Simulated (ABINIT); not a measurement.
GaS (P6_3/mmc), treated twice.

```
Ga S
1.0
     3.58500    0.00000    0.00000
    -1.79250    3.10470    0.00000
     0.00000    0.00000   15.50000
Ga S
4 4
Direct
  0.33333 0.66667 0.17000
  0.66667 0.33333 0.67000
  0.33333 0.66667 0.33000
  0.66667 0.33333 0.83000
  0.33333 0.66667 0.60000
  0.66667 0.33333 0.10000
  0.33333 0.66667 0.90000
  0.66667 0.33333 0.40000
```

The cell and positions come from the Crystallography Open Database and are kept as given unless a step says otherwise.

The first (ABINIT, G0W0 on PBE, norm-conserving files, 3×3×1 mesh, 264 bands, screening to 130.6 eV, Godby-Needs plasmon pole) moved the gap on the mesh from 1.64 eV to 2.74 eV.

Q: What gap does the second give (ABINIT, evGW on PBE, norm-conserving files, 3×3×1 mesh, 264 bands, screening to 130.6 eV, Godby-Needs plasmon pole, carried to self-consistency)?

2.75 eV, that is +0.004 eV from the first. Updating W too weakens the screening and widens the gap further.

A denser mesh or path gives a starting gap of 1.58 eV: the GW mesh misses a band edge, so its gaps are not the fundamental one.

The 3×3×1 mesh is coarse for this cell, which bears on the long-range parts of exchange and screening.

Wall times in the study that this comes from, which may hold more runs than are used here (ABINIT, PBE, GaS, 8 atoms, cutoff 45 Ha), all on 8 MPI ranks of Intel Xeon Platinum 8259CL at 2.50GHz (Skylake/Cascade Lake), shared host:

| run | k-mesh | bands | screening cutoff | frequencies | runs | wall time |
| --- | --- | --- | --- | --- | --- | --- |
| SCF | 6×6×2 | – | – | – | 1 | 4.3 min |
| states at fixed density | 3×3×1 | 290 | – | – | 1 | 8.1 min |
| screening | 3×3×1 | 264 | 4.8 Ha | plasmon pole | 1 | 3 min |
| G0W0 self-energy | 3×3×1 | 264 | 4.8 Ha | plasmon pole | 1 | 24 s |
| screening, one cycle | 3×3×1 | 264 | 4.8 Ha | plasmon pole | 4 | 69 s to 2.1 min each |
| evGW self-energy, one cycle | 3×3×1 | 264 | 4.8 Ha | plasmon pole | 2 | 3.4 to 3.5 min each |

Each time is that of one step. Some steps read the files of earlier runs, which need not all be listed here.

[Paths, hosts, dates, memory and timing lines, banners, echoed tables and standing remarks are left out of the program output.]

[Logs are printed without paths, hosts, clocks, repeated set-up lines and the standing remarks that a program may print on its own settings, such as how far it seeks lower states.]

[Runs of the session that timed out or met a known fault of the program may be left out.]

[Hosts, paths, dates, database ids (printed as entryN), source tags and the programs' standing remarks are cut or masked in the printed files.]

[G0W0 gaps are taken among the corrected bands and points alone; a level outside them can change the order at an edge.]

[Where the unnamed code stands beside ABINIT at settings called matched, ABINIT's density can come from a denser mesh and the files from another edition; pairs whose starting gaps differed by over 0.03 eV were left out, so agreement reads better than it is.]
